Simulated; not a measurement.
```cif
data_tc
_symmetry_space_group_name_H-M 'P6_3/mmc'
_symmetry_Int_Tables_number 194
_cell_length_a 2.7512
_cell_length_b 2.7512
_cell_length_c 4.4033
_cell_angle_alpha 90.000
_cell_angle_beta 90.000
_cell_angle_gamma 120.000
_cell_volume 28.86
loop_
_atom_site_label
_atom_site_type_symbol
_atom_site_symmetry_multiplicity
_atom_site_Wyckoff_symbol
_atom_site_fract_x
_atom_site_fract_y
_atom_site_fract_z
_atom_site_occupancy
Tc1 Tc 2 c 0.33333 0.66667 0.25000 1
_calc_subject 'Which settings matter for the resistivity of Tc (P6_3/mmc)'
_calc_method 'DFT PBE, scalar-relativistic, plane waves, PAW'
_calc_program 'unnamed code'
_calc_settings_of_one_run 'cutoff 500 eV, 18×18×9 k-mesh, Methfessel-Paxton occupations, smearing width 0.2 eV, 36×36×20 scattering mesh, masses initial Tc: 97.907 amu, 6×6×3 q-mesh, PAW set dft'
_calc_notes 'In the run quoted no mode is imaginary at the wavevectors of the 6×6×3 mesh; another run of the session found or stopped at an imaginary mode. Only scattering by harmonic phonons counts; impurities, grain boundaries and thermal expansion are left out.'
_calc_run 'PBE, q 6×6×3, k 18×18×9, scattering 36×36×20 (scattering mesh 36×36×20)'
_calc_coupling_constant_lambda '0.999'
_calc_log_mean_phonon_energy_omega_log '15.7 meV'
_calc_states_at_the_fermi_level '0.935 states/eV/spin/cell'
_calc_resistivity_at_300_k '18.3, 18.3, 13.2 μΩ cm (xx, yy, zz)'
_calc_drude_plasma_energy '7.43, 7.43, 9.20 eV (xx, yy, zz)'
_calc_resistivity_times_mean_free_path '5.76, 5.76, 3.83 × 10⁻¹⁶ Ω m² (xx, yy, zz)'
_calc_hall_coefficient_at_300_k '18, 18, 16 (field along x, y, z) × 10⁻¹¹ m³/C'
_calc_change_between_its_two_finest_scattering_meshes 'λ 2 %, resistivity at 300 K 3 %'
_calc_time_of_that_run '6.8 min'
```

Measured cost of this study's runs, whether or not they are used above (PBE, Tc, 2 atoms), all on 1 × NVIDIA GB200 with 16 threads of Arm Neoverse V2, shared host:

| run | k-mesh | cutoff | q-mesh | dense mesh | runs | wall time |
| --- | --- | --- | --- | --- | --- | --- |
| SCF | 9×9×4 | 500 eV | – | – | 1 | 2.1 s |
| cell relaxation | 12×12×8 | 500 eV | – | – | 2 | 3.1 to 3.9 s each |
| DFPT phonons and electron-phonon coupling | 18×18×9 | 500 eV | 6×6×3 | 36×36×20 | 1 | 6.8 min |
| DFPT phonons and electron-phonon coupling (altered settings) | 6×6×4 | 500 eV | 2×2×2 | 12×12×8 | 1 | 27 s |
| DFPT phonons and electron-phonon coupling | 18×18×9 | 500 eV | 6×6×3 | 18×18×8 | 1 | 62 s |
| DFPT phonons and electron-phonon coupling | 18×18×9 | 500 eV | 6×6×3 | 24×24×12 | 2 | 97 s to 2.4 min each |
| DFPT phonons and electron-phonon coupling (altered settings) | 18×18×9 | 500 eV | 6×6×3 | 24×24×12 | 1 | 2 min |
| DFPT phonons and electron-phonon coupling | 18×18×9 | 600 eV | 6×6×3 | 24×24×12 | 1 | 2.1 min |

[Logs are printed without paths, hosts, clocks, repeated set-up lines and the standing remarks that a program may print on its own settings, such as how far it seeks lower states.]

[Hosts, paths, dates, database ids (printed as entryN), source tags and the programs' standing remarks are cut or masked in the printed files.]
